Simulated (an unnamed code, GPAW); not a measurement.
**Accuracy in the optics of SnPbO2 (model structure)**

Settings are changed, step by step, from a base run on SnPbO2 (model structure). The structure is a model built here, which may or may not match a known phase. The cell is first relaxed with the unnamed code.

Main program and level: GPAW 26.7.0; DFT, PBE, plane-wave PAW (GPAW data sets), scalar-relativistic, RPA, optical limit.

## Step 1: The starting structure

The cell holds 4 atoms: 1 Pb, 1 Sn and 2 O. Its edges and angles: a = 3.931 Å, b = 3.931 Å, c = 28.527 Å, α = 90.0°, β = 90.0°, γ = 90.0°. The Sn of the upper face replaced by Pb in a single layer of SnO. Vacuum lies along c. The height across the vacuum is the one that the program set for its solve, not the one typed.

## Step 2: Relaxation

Spectra hang on bond lengths, so the cell is first brought to its minimum.

This step: DFT, PBE, plane-wave PAW, default files, scalar-relativistic, relaxation (unnamed code).

The input, input.yaml:

```yaml
crystal:
  lattice:
    - [3.9306875425, 0.0, 0.0]
    - [-0.00126937, 3.9306873375, 0.0]
    - [0.0, 0.0, 18.32770384]
  atoms:
    - { symbol: Pb, position: [0.5, 0.5, 0.5644781] }
    - { symbol: Sn, position: [0.0, 0.0, 0.4355219] }
    - { symbol: O, position: [0.498491, 0.001509, 0.5] }
    - { symbol: O, position: [0.998491, 0.501509, 0.5] }
  periodic: [true, true, false]
kpoints:
  mp_grid: { grid: [6, 6, 1] }
scf:
  occupations: { method: fermi_dirac, width: 0.05 }
hamiltonian:
  xc: pbe
output:
  forces: true
  stress: true
relax:
  f_tol: 0.02
  max_steps: 50
  cell: {}
```

Command:

```bash
$ dft run input.yaml --threads 1 --pin off --max-ram 4096MiB --backend cpu --events-out ev --progress --plain --runs-dir out
```

Numbers of over 12 decimals in the logs are rounded to 6 here.

What it wrote:

```text
[...]
cell:  # Å, volume = 443.3759 Å³
    - [3.942380, 0.000736988, 0]
    - [-0.000536158, 3.942380, 0]
    - [0, 0, 28.526942]
  atoms:
    - { symbol: Pb, position: [0.499233, 0.500767, 0.363871] }
    - { symbol: Sn, position: [-0.000730823, 0.000730823, 0.280448] }
    - { symbol: O, position: [0.499231, 0.000751203, 0.320310] }
    - { symbol: O, position: [0.999249, 0.500769, 0.320310] }
[key lines of the parts left out:]
SCF converged after 7 iterations
Free energy (F): -19065.142051 eV
Fermi energy:    -3.629785 eV
P = ½ c Tr σ = 0.0124 N/m
```

Elapsed: 72 s, on 1 thread of Arm Neoverse V1, shared host; peak memory 0.53 GiB.

With the open boundary the program solves in a cell lengthened to 28.5 Å along the normal; volumes below are of that cell.

Relaxation path:

```tsv
step	energy less that of the first step (eV)	largest force component (eV/Å)	volume (Å³)
1	0.0000	0.8983	440.75
2	-0.0217	0.6277	441.95
3	-0.0371	0.0929	443.89
4	-0.0376	0.0649	443.08
5	-0.0377	0.0011	443.38
6*	-0.0388	0.0015	443.38
```

Relaxation steps marked * repeat the geometry before them on a plane-wave basis chosen anew for their cell, so energy and pressure can jump there.

Forces are held to the 2 operations that the run works with; a distortion that breaks them can't arise in this run.

```tsv
cell as run	before	after	change
a (Å)	3.931	3.942	+0.3 %
b (Å)	3.931	3.942	+0.3 %
γ (°)	90.02	90.00	-0.0 %
```

The atoms that moved most (Å, along periodic axes as changes of fractional coordinates times the final cell, across vacuum about the mean position):

```tsv
atom	dx	dy	dz	length
Pb1	-0.003	0.003	0.035	0.035
O4	0.003	-0.003	-0.026	0.027
O3	0.003	-0.003	-0.026	0.027
Sn2	-0.003	0.003	0.018	0.019
```

The relaxed structure:

```xyz
4
Lattice="3.9424 0.0007 0.0000 -0.0005 3.9424 0.0000 0.0000 0.0000 28.5269" Properties=species:S:1:pos:R:3
Pb    1.9679    1.9746   10.3801
Sn   -0.0029    0.0029    8.0003
O     1.9682    0.0033    9.1375
O     3.9391    1.9750    9.1375
```

The relaxation ends with a largest force component of 0.0015 eV/Å.

## Step 3: Ground state

First the ground state: is it a metal or has it a gap?

This step: DFT, PBE, plane-wave PAW (GPAW data sets), scalar-relativistic, ground state (GPAW 26.7.0).

The cell differs from the one that the last finished run ended in (c 28.527 → 18.328 Å).

The input, gs.py:

```python
from ase import Atoms
from ase.dft.bandgap import bandgap
from gpaw import GPAW, PW, FermiDirac

atoms = Atoms(['Pb', 'Sn', 'O', 'O'],
              cell=[[3.942379611579, 0.000636572900, 0.000000000000],
                    [-0.000636572900, 3.942379611579, 0.000000000000],
                    [0.000000000000, 0.000000000000, 18.327703840000]],
              scaled_positions=[[0.499232785900, 0.500767214100, 0.564924181300],
                                [0.999232785900, 0.000767214100, 0.435075818700],
                                [0.499232785900, 0.000767214100, 0.497122015900],
                                [0.999232785900, 0.500767214100, 0.497122015900]],
              pbc=[True, True, False])
atoms.calc = GPAW(mode=PW(400), xc='PBE', kpts={'size': (6, 6, 1), 'gamma': True},
                  occupations=FermiDirac(0.05), maxiter=150, txt='gs.txt')
print('energy (eV)', atoms.get_potential_energy())
print('Fermi level (eV)', atoms.calc.get_fermi_level())
print('valence electrons', atoms.calc.get_number_of_electrons())
print('gap (eV)', bandgap(atoms.calc, output=None)[0])
print('direct gap (eV)', bandgap(atoms.calc, direct=True, output=None)[0])
atoms.calc.write('gs.gpw')
```

Command:

```bash
$ OMP_NUM_THREADS=1 python gs.py
```

What it wrote:

```text
__  _  _
 | _ |_)|_||  |
 |__||  | ||/\| - 26.7.0

Versions:
  Python: 3.12.14
  ASE:    3.29.0
  Numpy:  2.5.5
  Scipy:  1.18.1
  Libxc:  7.0.0

Input parameters:
  mode=PW(ecut=400.0),
  kpts=MonkhorstPack(size=(6, 6, 1), gamma=True),
  maxiter=150,
  occupations=Occupations(name='fermi-dirac', width=0.05, fixmagmom=False),
  xc=XC(name='PBE')

Diagonalizing LCAO Hamiltonian
Converting LCAO to pw mode

         Pb
[...]
|         24 |         3.326 |     0.000 |
|         25 |         3.326 |     0.000 |

Gap: 2.458 eV
Transition (v -> c):
  (s=0, k=1, n=19, [0.17, -0.17, 0.00]) -> (s=0, k=0, n=20, [0.00, 0.00, 0.00])
Direct/indirect transitions are different
Direct gap: 2.495 eV
Transition at: (s=0, k=0, n=19, [0.00, 0.00, 0.00])
vacuum-level: 2.745  # V

--- standard output ---
energy (eV) -19.083164
Fermi level (eV) -1.035293
valence electrons 40.0
gap (eV) 2.458011
direct gap (eV) 2.494636
[key lines of the parts left out:]
Converged in 11 steps
Free energy:     -19.083164
dipole moment: (24.356274, -24.348397, 0.148154)  # |e|*Ang
```

Numbers from this step:

* energy: -19.08 eV
* Fermi energy: -1.035 eV
* gap on the k-mesh: 2.458 eV
* direct gap on the mesh: 2.495 eV
* electrons: 40

There is a gap, 2.46 eV on this mesh (points off the mesh can give less), so no carriers' term is needed.

## Step 4: Bands for the response

The response needs many more empty bands than the density does.

This step: DFT, PBE, plane-wave PAW (GPAW data sets), scalar-relativistic, bands at fixed density (GPAW 26.7.0).

The input, nscf.py:

```python
from ase.dft.bandgap import bandgap
from gpaw import GPAW, FermiDirac

calc = GPAW('gs.gpw').fixed_density(kpts={'size': (16, 16, 1), 'gamma': True}, nbands=73, convergence={'bands': 67},
                                    occupations=FermiDirac(0.001), txt='nscf.txt')
print('gap (eV)', bandgap(calc, output=None)[0])
print('direct gap (eV)', bandgap(calc, direct=True, output=None)[0])
print('top band over the Fermi level (eV)', min(calc.get_eigenvalues(kpt=k)[66] for k in range(len(calc.get_ibz_k_points()))) - calc.get_fermi_level())
calc.write('full.gpw', mode='all')
```

Command:

```bash
$ OMP_NUM_THREADS=1 python nscf.py
```

What it wrote:

```text
Diagonalizing LCAO Hamiltonian
Converting LCAO to pw mode
convergence criteria:
- Maximum integral of absolute [eigenst]ate change: 4e-08 eV^2 / valence electron
maximum number of iterations: 150

SCF iterations
|iter     |      energy | eigst |  dens |
|iter:   1||             | +3.37 |       |
|iter:   2||             | +2.08 |       |
|iter:   3||             | +1.27 |       |
[...]
|iter:  26||             | -7.07 |       |
|iter:  27||             | -7.29 |       |
|iter:  28||             | -7.57c|       |
SCF steps: 28
  __  _  _
 | _ |_)|_||  |
 |__||  | ||/\| - 26.7.0

Versions:
  Python: 3.12.14
  ASE:    3.29.0
  Numpy:  2.5.5
  Scipy:  1.18.1
  Libxc:  7.0.0

Input parameters:
  mode=PW(ecut=400.0),
  convergence={'bands': 67},
  gpts=array([20, 20, 90]),
  kpts=MonkhorstPack(size=(16, 16, 1), gamma=True),
  maxiter=150,
  nbands=73,
  occupations=Occupations(name='fermi-dirac', width=0.001, fixmagmom=False),
  parallel={},
  xc=XC(name='PBE')

--- standard output ---
gap (eV) 2.456525
direct gap (eV) 2.494636
top band over the Fermi level (eV) 17.184576
```

Read-outs, printed or worked out from the files:

```
gap on the k-mesh : 2.457 eV
```

## Step 5: Dielectric function, RPA

Transitions between filled and empty bands, summed over the zone, give the optical response, so mesh, band count and broadening shape it.

The induced potential is part of this response.

This step: DFT, PBE, plane-wave PAW (GPAW data sets), scalar-relativistic, RPA, optical limit (GPAW 26.7.0).

The input, df.py:

```python
from gpaw.response.df import DielectricFunction

df = DielectricFunction('full.gpw', frequencies={'type': 'nonlinear', 'domega0': 0.03, 'omega2': 8},
                        ecut=50,
                        eta=0.1,
                        nbands=67,
                        truncation='2D',
                        txt='df.txt')
for direction in ['x', 'y', 'z']:
    df.get_polarizability(xc='RPA', direction=direction, filename=f'df_{direction}.csv')
```

Command:

```bash
$ OMP_NUM_THREADS=1 python df.py
```

What it wrote:

```text
Using integrator: PointIntegrator
NonLinearFrequencyDescriptor(from 0.000 to 41.700 eV, 441 points)
Nonperiodic BCs:  [False False  True]
Using integrator: PointIntegrator
NonLinearFrequencyDescriptor(from 0.000 to 41.700 eV, 441 points)
Nonperiodic BCs:  [False False  True]

Calculating chi0 body with:
    Ground state adapter containing:
    Number of spins: 1
    Number of kpoints: 256
    Number of irreducible kpoints: 73
    Number of completely occupied states: 20
    Number of partially occupied states: 20

    Linear response parametrization:
    q_c: [0.0, 0.0, 0.0]
[...]
Calculating chi0 optical extensions with:
    Ground state adapter containing:
    Number of spins: 1
    Number of kpoints: 256
    Number of irreducible kpoints: 73
    Number of completely occupied states: 20
    Number of partially occupied states: 20

    Linear response parametrization:
    Number of frequency points: 441
    Planewave cutoff: 50.0
    Number of bands: 67
    Number of planewaves: 233
    Broadening (eta): 0.1
Integrating chi0 head and wings.

Symmetries of q_c:
    Direct symmetries (Uq -> q): 2
    Indirect symmetries (TUq -> q): 2
In total 4 allowed symmetries.

73 groups of equivalent kpoints. 71.484375% reduction.

Integral kind: spectral function wings
```

This step gave:

```
static polarisability along x : 1.733 Å
strongest absorbance peak     : 7.518 eV
peak absorbance               : 10.83 %
```

The absorbance of the free sheet, E ∥ x or y has structure finer than the step of the table below, so its rows give means over 0.5 eV, whole bins alone (the curve runs from 0 to 17.2 eV). Peaks (eV: height): 4.11: 10.4, 5.17: 8.03, 5.92: 8.81, 7.50: 10.8, 9.22: 6.26, 15.34: 5.45.

Values under the direct gap are tails of Lorentzian lines. The absorbance of the free sheet, E ∥ x or y by photon energy; means over each step:

photon energy (eV), absorbance of the free sheet, E ∥ x or y (%) and a bar:
```
      0.5        0.0 
      1.0        0.0 
      1.5        0.0 
      2.0        0.1 
      2.5        0.1 
      3.0        0.5 ##
      3.5        2.0 ######
      4.0        8.3 ##########################
      4.5        7.1 ######################
      5.0        7.2 ######################
      5.5        6.8 #####################
      6.0        8.1 #########################
      6.5        7.2 ######################
      7.0        8.4 ##########################
      7.5        9.7 ##############################
      8.0        7.3 #######################
      8.5        6.3 ####################
      9.0        5.4 #################
      9.5        5.5 #################
     10.0        4.9 ###############
     10.5        4.8 ###############
     11.0        4.3 #############
     11.5        3.9 ############
     12.0        3.5 ###########
     12.5        3.3 ##########
     13.0        3.0 #########
     13.5        3.2 ##########
     14.0        3.6 ###########
     14.5        4.5 ##############
     15.0        4.8 ###############
     15.5        5.1 ################
     16.0        4.1 #############
     16.5        3.9 ############
```

## Step 6: Scissors of 1 eV

The gap is opened by hand; the transitions move up and the static response falls.

df.py, as its differences from that of step 5:

```diff
@@ -7,4 +7,5 @@
                         truncation='2D',
+                        eshift=1,
                         txt='df.txt')
-for direction in ['x', 'y', 'z']:
+for direction in ['x']:
     df.get_polarizability(xc='RPA', direction=direction, filename=f'df_{direction}.csv')
```

Command:

```bash
$ OMP_NUM_THREADS=1 python df.py
```

What it wrote:

```text
Using integrator: PointIntegrator
NonLinearFrequencyDescriptor(from 0.000 to 41.700 eV, 441 points)
Nonperiodic BCs:  [False False  True]
Using integrator: PointIntegrator
NonLinearFrequencyDescriptor(from 0.000 to 41.700 eV, 441 points)
Nonperiodic BCs:  [False False  True]

Calculating chi0 body with:
    Ground state adapter containing:
    Number of spins: 1
    Number of kpoints: 256
    Number of irreducible kpoints: 73
    Number of completely occupied states: 20
    Number of partially occupied states: 20

    Linear response parametrization:
    q_c: [0.0, 0.0, 0.0]
[...]
Calculating chi0 optical extensions with:
    Ground state adapter containing:
    Number of spins: 1
    Number of kpoints: 256
    Number of irreducible kpoints: 73
    Number of completely occupied states: 20
    Number of partially occupied states: 20

    Linear response parametrization:
    Number of frequency points: 441
    Planewave cutoff: 50.0
    Number of bands: 67
    Number of planewaves: 233
    Broadening (eta): 0.1
Integrating chi0 head and wings.

Symmetries of q_c:
    Direct symmetries (Uq -> q): 2
    Indirect symmetries (TUq -> q): 2
In total 4 allowed symmetries.

73 groups of equivalent kpoints. 71.484375% reduction.

Integral kind: spectral function wings
```

Read-outs, printed or worked out from the files:

- static polarisability along x: 1.492 Å
- strongest absorbance peak: 5.115 eV
- peak absorbance: 12.62 %

The absorbance of the free sheet has structure finer than the step of the table below, so its rows give means over 0.5 eV, whole bins alone (the curve runs from 0 to 17.2 eV). Peaks (eV: height): base run 4.11: 10.4, 5.17: 8.03, 5.92: 8.81, 7.50: 10.8, 9.22: 6.26, 15.34: 5.45; scissors of 1 eV 5.12: 12.6, 6.18: 9.51, 6.93: 10.2, 8.52: 12.2, 10.24: 6.93, 16.34: 5.80.

The runs together. Absorbance of the free sheet against photon energy; means over each step:

```tsv
photon energy (eV)	base run (%)	scissors of 1 eV (%)
0.5	0.00216	0.00121
1.0	0.00879	0.00477
1.5	0.0226	0.0115
2.0	0.0508	0.0232
2.5	0.128	0.0434
3.0	0.522	0.0821
3.5	1.97	0.185
4.0	8.35	0.700
4.5	7.10	2.52
5.0	7.22	10.2
5.5	6.80	8.63
6.0	8.06	8.61
6.5	7.24	8.01
7.0	8.38	9.34
7.5	9.71	8.33
8.0	7.31	9.52
8.5	6.33	11.0
9.0	5.45	8.24
9.5	5.51	7.07
10.0	4.95	6.06
10.5	4.76	6.11
11.0	4.33	5.48
11.5	3.93	5.26
12.0	3.46	4.77
12.5	3.28	4.31
13.0	2.98	3.78
13.5	3.17	3.58
14.0	3.57	3.25
14.5	4.46	3.43
15.0	4.84	3.86
15.5	5.13	4.81
16.0	4.07	5.20
16.5	3.95	5.47
```

The static polarisability goes from 1.73 to 1.49 Å and the strongest peak, at 7.52 eV before, now lies at 5.12 eV.

## Step 7: Fewer bands

Transitions reach only as high as the empty bands summed, and the bands left out also lower the static response.

df.py, as its differences from that of step 6:

```diff
@@ -5,5 +5,4 @@
                         eta=0.1,
-                        nbands=67,
+                        nbands=35,
                         truncation='2D',
-                        eshift=1,
                         txt='df.txt')
```

Command:

```bash
$ OMP_NUM_THREADS=1 python df.py
```

What it wrote:

```text
Using integrator: PointIntegrator
NonLinearFrequencyDescriptor(from 0.000 to 31.274 eV, 399 points)
Nonperiodic BCs:  [False False  True]
Using integrator: PointIntegrator
NonLinearFrequencyDescriptor(from 0.000 to 31.274 eV, 399 points)
Nonperiodic BCs:  [False False  True]

Calculating chi0 body with:
    Ground state adapter containing:
    Number of spins: 1
    Number of kpoints: 256
    Number of irreducible kpoints: 73
    Number of completely occupied states: 20
    Number of partially occupied states: 20

    Linear response parametrization:
    q_c: [0.0, 0.0, 0.0]
[...]
Calculating chi0 optical extensions with:
    Ground state adapter containing:
    Number of spins: 1
    Number of kpoints: 256
    Number of irreducible kpoints: 73
    Number of completely occupied states: 20
    Number of partially occupied states: 20

    Linear response parametrization:
    Number of frequency points: 399
    Planewave cutoff: 50.0
    Number of bands: 35
    Number of planewaves: 233
    Broadening (eta): 0.1
Integrating chi0 head and wings.

Symmetries of q_c:
    Direct symmetries (Uq -> q): 2
    Indirect symmetries (TUq -> q): 2
In total 4 allowed symmetries.

73 groups of equivalent kpoints. 71.484375% reduction.

Integral kind: spectral function wings
```

This step gave:

* static polarisability along x: 1.635 Å
* strongest absorbance peak: 4.122 eV
* peak absorbance: 10.30 %

The runs together. The absorbance of the free sheet by photon energy; read off at these points:

```tsv
photon energy (eV)	base run (%)	fewer bands (%)
0.00	0	0
0.50	0.00197	0.00195
1.00	0.00851	0.00841
1.50	0.0220	0.0218
2.00	0.0494	0.0488
2.50	0.120	0.118
3.00	0.421	0.415
3.50	1.54	1.50
4.00	9.37	9.18
4.11	10.4	10.3
4.50	6.81	6.75
5.00	7.36	7.36
5.17	8.03	8.03
5.50	6.01	-
5.92	8.80	-
6.00	8.46	-
6.50	7.13	-
7.00	8.41	-
7.50	10.8	-
8.00	6.74	-
8.50	6.84	-
9.00	5.28	-
9.22	6.26	-
9.50	5.51	-
10.00	4.95	-
10.50	4.98	-
11.00	4.48	-
11.50	3.94	-
12.00	3.38	-
12.50	3.33	-
13.00	3.12	-
13.50	3.22	-
14.00	3.58	-
14.50	4.45	-
15.00	4.72	-
15.50	5.29	-
16.00	4.01	-
16.50	3.93	-
17.00	3.94	-
```

The static polarisability goes from 1.73 to 1.64 Å.

(Continued in part 2 of 2.)

[Machine, clock and banner lines and Python warnings are left out of the logs.]

[Logs are printed without paths, hosts, clocks, repeated set-up lines and the standing remarks that a program may print on its own settings, such as how far it seeks lower states.]

[Hosts, paths, dates, database ids (printed as entryN), source tags and the programs' standing remarks are cut or masked in the printed files.]
